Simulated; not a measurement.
Related calculations, starting from BaNaBiWO6 (F-43m).

```cif
data_structure
_symmetry_space_group_name_H-M 'P 1'
_symmetry_Int_Tables_number 1
_cell_length_a 6.0565
_cell_length_b 6.0565
_cell_length_c 6.0565
_cell_angle_alpha 60.000
_cell_angle_beta 60.000
_cell_angle_gamma 60.000
_cell_volume 157.09
loop_
_atom_site_label
_atom_site_type_symbol
_atom_site_fract_x
_atom_site_fract_y
_atom_site_fract_z
_atom_site_occupancy
Na1 Na 0.75000 0.75000 0.75000 1
Ba2 Ba 0.25000 0.25000 0.25000 1
Bi3 Bi 0.00000 0.00000 0.00000 1
W4 W 0.50000 0.50000 0.50000 1
O5 O 0.72618 0.27382 0.27382 1
O6 O 0.27382 0.72618 0.72618 1
O7 O 0.72618 0.72618 0.27382 1
O8 O 0.27382 0.27382 0.72618 1
O9 O 0.27382 0.72618 0.27382 1
O10 O 0.72618 0.27382 0.72618 1
```

The cell is the Materials Project's (PBE, PBE+U or r2SCAN) relaxed one; the ions were relaxed with PBE or PBE+U in the database cell. Spin-orbit coupling is left out unless a run names it.

Gaps on one mesh (2×2×2 mesh, 655 empty bands, screening to 150 eV, PAW set soft_1 files) as the start is changed. Program: an electronic-structure code.

```csv
run,U (eV),start gap (eV),G0W0 gap (eV)
PBE,0,1.980,2.785
"PBE+U(W-d,5)",5,2.132,2.693
"PBE+U(W-d,6)",6,2.170,2.672
```

**Question.** Fit the last column against U by a straight line and predict the withheld run, PBE+U(W-d,2) (U = 2). How good is the prediction?

Least squares: the means are x = 3.667 and y = 2.717 eV; Σ(x − x̄)(y − ȳ) = -0.3868 and Σ(x − x̄)² = 20.67, so the slope is -0.01871.

G0W0: 2.785 −0.01871 x eV, with an r.m.s. residual of 0.001 eV. It predicts 2.748 eV; the run gave 2.750 eV, a miss of +0.002 eV, 2 % of the range of the series. The prediction is good.

The slopes are 0.031 (start) and -0.019 (G0W0) eV per unit.

Limits: not at the basis limit; no spin-orbit coupling; coarse k mesh.

Wall times in the study that this comes from, which may hold more runs than are used here (G0W0, BaNaBiWO6, 10 atoms, k-mesh 2×2×2, cutoff 420 eV, 655 empty bands, screening cutoff 150 eV, contour deformation), all on 1 × NVIDIA H100 80GB HBM3 (shared by up to 6 runs) with 2 threads of AMD EPYC 7R13 (Zen 3), shared host:

| level | runs | wall time |
| --- | --- | --- |
| PBE | 1 | 10 s |
| PBE+U | 3 | 17 to 21 s each |

[Paths, hosts, dates, memory and timing lines, banners, echoed tables and standing remarks are left out of the program output.]

[Logs are printed without paths, hosts, clocks, repeated set-up lines and the standing remarks that a program may print on its own settings, such as how far it seeks lower states.]

[Runs of the session that timed out or met a known fault of the program may be left out.]

[Cells called generated may have been cut or substituted from an entry of the Crystallography Open Database or the Materials Project.]

[Hosts, paths, dates, database ids (printed as entryN), source tags and the programs' standing remarks are cut or masked in the printed files.]
